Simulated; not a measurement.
# TePb (Fm-3m): lattice thermal conductivity

Wanted: κ(T), lifetimes and mean free paths for TePb.

Measurements to reproduce:
- thermal conductivity 2.4 W/m/K near room temperature (given in “Ultralow thermal conductivity from transverse acoustic phonon suppression in distorted crystalline \alpha-MgAgSb”, 2020, arxiv:2001.07070)
- thermal conductivity 2.4 W/m/K near room temperature (given in “Ultralow thermal conductivity from transverse acoustic phonon suppression in distorted crystalline α-MgAgSb”, 2020, pmc:7029039)

Calculated with an electronic-structure code; DFT LDA, scalar-relativistic, plane waves, PAW; PAW set soft_1, in the first sound run; inputs show where later runs differ.

**What experiment says.**

For PbTe, rocksalt (melt-grown single-crystal fragment, about 42 um across, 125 K), “Correlated local dipoles in PbTe” (2017, arxiv:1709.02863) gives, by single-crystal x-ray diffraction: lattice constant a (cubic lattice constant a at 125 K) 6.4397 ± 0.0001 Å.

For PbTe, rock salt (bulk crystal, 5 K), “Lattice Properties of PbX (X = S, Se, Te): Experimental Studies and ab initio Calculations Including Spin-Orbit Effects” (2008, arxiv:0808.3152) quotes earlier work: infrared mode (TO at Gamma) 18 cm⁻¹ [soft, strongly anharmonic mode near a ferroelectric instability].

Report form: the programs' logs are mostly left out.

### 1. The structure

It takes space group Fm-3m (No. 225, cubic). Conventional cell: a = 6.462 Å, b = 6.462 Å, c = 6.462 Å, α = 90.00°, β = 90.00°, γ = 90.00°. Nearest to Te lie 6 Pb at 3.23 Å. Nearest to Pb lie 6 Te at 3.23 Å. Farther neighbours and most contacts between anions are not listed.

### 2. Probe on a coarse mesh

Before spending time, one coarse run tells the gap and the pressure of the starting cell.

Contents of input.yaml:

```yaml
crystal:
  lattice:
    - [0.0, 3.231, 3.231]
    - [3.231, 0.0, 3.231]
    - [3.231, 3.231, 0.0]
  atoms:
    - { symbol: Te, position: [0.5, 0.5, 0.5] }
    - { symbol: Pb, position: [0.0, 0.0, 0.0] }
kpoints:
  mp_grid: { grid: [6, 6, 6] }
hamiltonian:
  xc: lda
  pseudopotentials: { kind: paw, paw: { folder: soft_1 }, xc_functional: pbe }
scf:
  occupations: { method: gaussian, width: 0.1 }
  lower_state_search: "off"
output:
  forces: true
  stress: true
  eigenvalues: true
```

On the command line:

```
> dft run input.yaml --threads 18 --pin off --max-ram 92160MiB --backend cuda --events-out ev --progress --plain --runs-dir out --max-vram 78GiB
```

Wall time 0.8 s (1 × NVIDIA GB200 with 18 threads of Arm Neoverse V2, shared host); peak memory 1.1 GiB.

Numbers from this step:

```
pressure          : -1.695 GPa
volume per atom   : 33.73 Å³/atom
gap on the k-mesh : 0.6560 eV
```

The start is under -1.7 GPa at this level and looks like an insulator or semiconductor on this mesh.

### 3. Finding the static equilibrium

The vibrations must be taken about the equilibrium of this functional, not about the starting cell, so the structure is relaxed.

input.yaml, the sections that differ from step 2:

```yaml
kpoints:
  mp_grid: { grid: [8, 8, 8] }
scf:
  occupations: { method: gaussian, width: 0.02 }
  lower_state_search: "off"
relax:
  adjacent_minimum: "off"
  f_tol: 0.005
  max_steps: 80
  cell: { stress_tol: 0.05 }
# crystal, hamiltonian, output: as in step 2
```

The job ended after 2.8 s (1 × NVIDIA GB200 with 18 threads; peak memory 1.1 GiB).

Step by step:

```csv
step,energy less that of the first step (eV),largest force component (eV/Å),pressure (GPa),volume (Å³)
1,0.0000,0.0000,-1.70,67.46
2,-0.0127,0.0000,0.67,64.09
3,-0.0143,0.0000,-0.05,65.01
4*,-0.0138,0.0000,-0.05,65.01
```

Relaxation steps marked * repeat the geometry before them on a plane-wave basis chosen anew for their cell, so energy and pressure can jump there.

Forces are held to the 48 operations that the run works with; a distortion that breaks them can't arise in this run.

```csv
"conventional cell, symmetrised",before,after,change
a (Å),6.462,6.383,-1.2 %
b (Å),6.462,6.383,-1.2 %
c (Å),6.462,6.383,-1.2 %
volume (Å³/atom),33.73,32.51,-3.6 %
```

The relaxed structure:

```
Te Pb
1.0
     0.00000    3.19144    3.19144
     3.19144    0.00000    3.19144
     3.19144    3.19144    0.00000
Te Pb
1 1
Direct
  0.50000 0.50000 0.50000
  0.00000 0.00000 0.00000
```

This step gave:

```
pressure          : -0.04787 GPa
gap on the k-mesh : 0.5784 eV
volume per atom   : 32.51 Å³/atom
```

The relaxation ends with a pressure of -0.05 GPa.

### 4. A second relaxation

The relaxation is run once more from where the first one ended, as the script does after a large change of volume or of the gap, with mesh and occupations reviewed.

input.yaml, the sections that differ from step 3:

```yaml
crystal:
  lattice:
    - [0.0, 3.1914407362, 3.1914407362]
    - [3.1914407362, 0.0, 3.1914407362]
    - [3.1914407362, 3.1914407362, 0.0]
  atoms:
    - { symbol: Te, position: [0.5, 0.5, 0.5] }
    - { symbol: Pb, position: [0.0, 0.0, 0.0] }
kpoints:
  mp_grid: { grid: [10, 10, 10] }
# hamiltonian, scf, output, relax: as in step 3
```

Elapsed: 2.4 s, on 1 × NVIDIA GB200 with 18 threads; peak memory 1.1 GiB; 5 s of CPU time.

Little changed from the start: no atom moved by 0.005 Å and no cell edge by 0.1 %.

Numbers from this step:

```yaml
pressure: 0.02592 GPa
gap_on_the_k_mesh: 0.5748 eV
volume_per_atom: 32.45 Å³/atom
```

### 5. Tight relaxation

The thresholds are tightened for a last relaxation ahead of the phonons, and where mesh or smearing change with them the cell follows.

input.yaml, the sections that differ from step 4:

```yaml
crystal:
  lattice:
    - [0.0, 3.1895962883, 3.1895962883]
    - [3.1895962883, 0.0, 3.1895962883]
    - [3.1895962883, 3.1895962883, 0.0]
  atoms:
    - { symbol: Te, position: [0.5, 0.5, 0.5] }
    - { symbol: Pb, position: [0.0, 0.0, 0.0] }
scf:
  occupations: { method: fixed }
  lower_state_search: "off"
relax:
  adjacent_minimum: "off"
  f_tol: 0.001
  max_steps: 60
  cell: { stress_tol: 0.01 }
# kpoints, hamiltonian, output: as in step 4
```

Wall time 2.5 s (1 × NVIDIA GB200 with 18 threads); peak memory 1.1 GiB; 5.6 s of CPU time.

Little changed from the start: no atom moved by 0.005 Å and no cell edge by 0.1 %.

This step gave:

```yaml
pressure: 4.32e-5 GPa
gap_on_the_k_mesh: 0.5760 eV
volume_per_atom: 32.47 Å³/atom
```

The residual pressure is 4.3e-5 GPa, small enough for phonons.

### 6. A new level, relaxed again

The functional, the potentials or the cutoff change, so the crystal is relaxed again at the new setting.

This step: DFT LDA, spin-orbit coupling, plane waves, PAW; PAW set soft_1.

input.yaml, the sections that differ from step 5:

```yaml
crystal:
  lattice:
    - [0.0, 3.1901594752, 3.1901594752]
    - [3.1901594752, 0.0, 3.1901594752]
    - [3.1901594752, 3.1901594752, 0.0]
  atoms:
    - { symbol: Te, position: [0.5, 0.5, 0.5] }
    - { symbol: Pb, position: [0.0, 0.0, 0.0] }
hamiltonian:
  xc: lda
  pseudopotentials: { kind: paw_fr, paw: { folder: soft_1 }, xc_functional: pbe }
magnetization:
  noncollinear: true
  spin_orbit: true
# kpoints, scf, output, relax: as in step 5
```

It took 5.6 s on 1 × NVIDIA GB200 with 18 threads; peak memory 1.2 GiB; 37 s of CPU time.

Relaxation path:

```csv
step,energy less that of the first step (eV),largest force component (eV/Å),pressure (GPa),volume (Å³)
1,0.0000,0.0000,-0.28,64.93
2,-0.0005,0.0000,0.11,64.40
3,-0.0005,0.0000,0.00,64.55
4*,-0.0003,0.0000,0.00,64.55
```

Relaxation steps marked * repeat the geometry before them on a plane-wave basis chosen anew for their cell, so energy and pressure can jump there.

The run keeps the 48 symmetry operations that it works with, so distortions that break them were not tested.

```csv
"conventional cell, symmetrised",before,after,change
a (Å),6.380,6.368,-0.2 %
b (Å),6.380,6.368,-0.2 %
c (Å),6.380,6.368,-0.2 %
volume (Å³/atom),32.47,32.27,-0.6 %
```

The relaxed structure:

```xyz
2
Lattice="0.0000 3.1838 3.1838 3.1838 0.0000 3.1838 3.1838 3.1838 0.0000" Properties=species:S:1:pos:R:3 pbc="T T T"
Te    3.1838    3.1838    3.1838
Pb    0.0000    0.0000    0.0000
```

Numbers from this step:

```
pressure          : -0.002424 GPa
gap on the k-mesh : 0.2188 eV
volume per atom   : 32.27 Å³/atom
```

The residual pressure is -0.0024 GPa, small enough for phonons.

### 7. A cheap rung

A small supercell and a short cutoff cost little, and show how far such settings carry.

Contents of input.yaml:

```yaml
crystal:
  lattice:
    - [0.0, 3.1838397337, 3.1838397337]
    - [3.1838397337, 0.0, 3.1838397337]
    - [3.1838397337, 3.1838397337, 0.0]
  atoms:
    - { symbol: Te, position: [0.5, 0.5, 0.5] }
    - { symbol: Pb, position: [0.0, 0.0, 0.0] }
kpoints:
  mp_grid: { grid: [12, 12, 12] }
hamiltonian:
  xc: lda
  pseudopotentials: { kind: paw_fr, paw: { folder: soft_1 }, xc_functional: pbe }
scf:
  occupations: { method: fixed }
  lower_state_search: "off"
output:
  eigenvalues: true
magnetization:
  noncollinear: true
  spin_orbit: true
phonons:
  method: fd
  qmesh: [4, 4, 4]
  temperatures: { t_max: 1000, t_step: 50 }
  qpath:
    path:
      - [[0.0, 0.0, 0.0], [0.5, 0.0, 0.5], [0.5, 0.25, 0.75], [0.375, 0.375, 0.75], [0.0, 0.0, 0.0], [0.5, 0.5, 0.5], [0.625, 0.25, 0.625], [0.5, 0.25, 0.75], [0.5, 0.5, 0.5], [0.375, 0.375, 0.75]]
      - [[0.625, 0.25, 0.625], [0.5, 0.0, 0.5]]
    npoints: 10
  third_order: { supercell: [2, 2, 2], pair_cutoff: 3.334 }
  lattice_thermal_conductivity:
    qmesh: [17, 17, 17]
    temperatures: [100.0, 150.0, 200.0, 300.0, 400.0, 500.0, 600.0, 800.0]
    isotope_mass_variance:
      - { species: Pb, variance: 1.944e-05 }
      - { species: Te, variance: 0.0002839 }
  dielectric: false
```

It took 4.9 min on 1 × NVIDIA GB200 with 18 threads; peak memory 4.6 GiB; 63 min of CPU time.

Numbers from this step:

```yaml
gamma_frequencies: 0, 0, 0, 26.44, 26.44, 26.44 cm⁻¹ (negative: imaginary)
lowest_frequency_on_the_path: 0 cm⁻¹
zero_point_energy: 0.02587 eV/cell
point_group: m-3m
highest_frequency: 123.5 cm⁻¹
debye_temperature_from_the_second_moment: 138 K
kappa_at_300_k_relaxation_time: 3.094 W/m/K
kappa_at_300_k_full_solution: 4.031 W/m/K
dipole_term: none
mean_free_path_at_half_of_kappa: 8.48 nm
share_of_kappa_above_the_three_lowest_branches: 0.241
third_order_blocks: 38
periodic_aliases_dropped: 0
largest_relative_sum_rule_correction: 0.08053
displaced_cells_third_order: 22
```

W/m/K. Kappa, by row:

```csv
T (K),RTA xx,RTA yy,RTA zz,full xx,full yy,full zz,coherence part xx,coherence part yy,coherence part zz,ending,iterations,least Ritz value
100,9.06,9.06,9.06,11.6,11.6,11.6,0.02706,0.02706,0.02706,converged,8,0.568
150,6.078,6.078,6.078,7.86,7.86,7.86,0.03641,0.03641,0.03641,converged,8,0.561
200,4.588,4.588,4.588,5.959,5.959,5.959,0.04357,0.04357,0.04357,converged,8,0.557
300,3.094,3.094,3.094,4.031,4.031,4.031,0.05449,0.05449,0.05449,converged,8,0.553
400,2.347,2.347,2.347,3.058,3.058,3.058,0.0629,0.0629,0.0629,converged,8,0.552
500,1.899,1.899,1.899,2.472,2.472,2.472,0.06982,0.06982,0.06982,converged,8,0.55
600,1.601,1.601,1.601,2.081,2.081,2.081,0.0757,0.0757,0.0757,converged,8,0.55
800,1.231,1.231,1.231,1.592,1.592,1.592,0.08521,0.08521,0.08521,converged,8,0.549
```

This rung gives 3.09 W/(m K) at 300 K by relaxation time, but with 16 atoms, 1 neighbour distance inside the cutoff and a 17×17×17 mesh it is a test, not the conductivity of the crystal.

### 8. Summary of results

| Property | Result |
| --- | --- |
| conductivity | not obtained on sound settings |

In words: No conductivity was obtained: no run with a large enough supercell and cutoff finished.

Computed beside measured:

```
                         quantity  measured             LDA  LDA spin-orbit
           lattice constant a (Å)    6.4397  6.380 (-0.9 %)  6.368 (-1.1 %)
infrared mode, TO at Gamma (cm⁻¹)        18               -    26 (+46.9 %)
```

Measured values from arxiv:1709.02863 (2017) and arxiv:0808.3152 (2008).

How well it matches: For the lattice constant a, of the levels listed nearest comes LDA (-0.9 %, fair agreement) and farthest LDA spin-orbit (-1.1 %, fair agreement). The infrared mode is off by +46.9 %: a clear miss. The grades are ours: good and fair within 0.7 and 1.5 % for the lattice constant a and 3 and 7 % for the infrared mode. Zero-point motion and thermal expansion (measured at up to 125 K) are not in the computed lattice constants and infrared mode.

[Logs are printed without paths, hosts, clocks, repeated set-up lines and the standing remarks that a program may print on its own settings, such as how far it seeks lower states.]

[Hosts, paths, dates, database ids (printed as entryN), source tags and the programs' standing remarks are cut or masked in the printed files.]

[A step with changed settings may run another functional than the one named; its input shows which.]

[Pressures of single members of a volume series are the stress at the run's cutoff; with an incomplete basis they can lie off −dE/dV of the same runs, and they are not shown converged.]
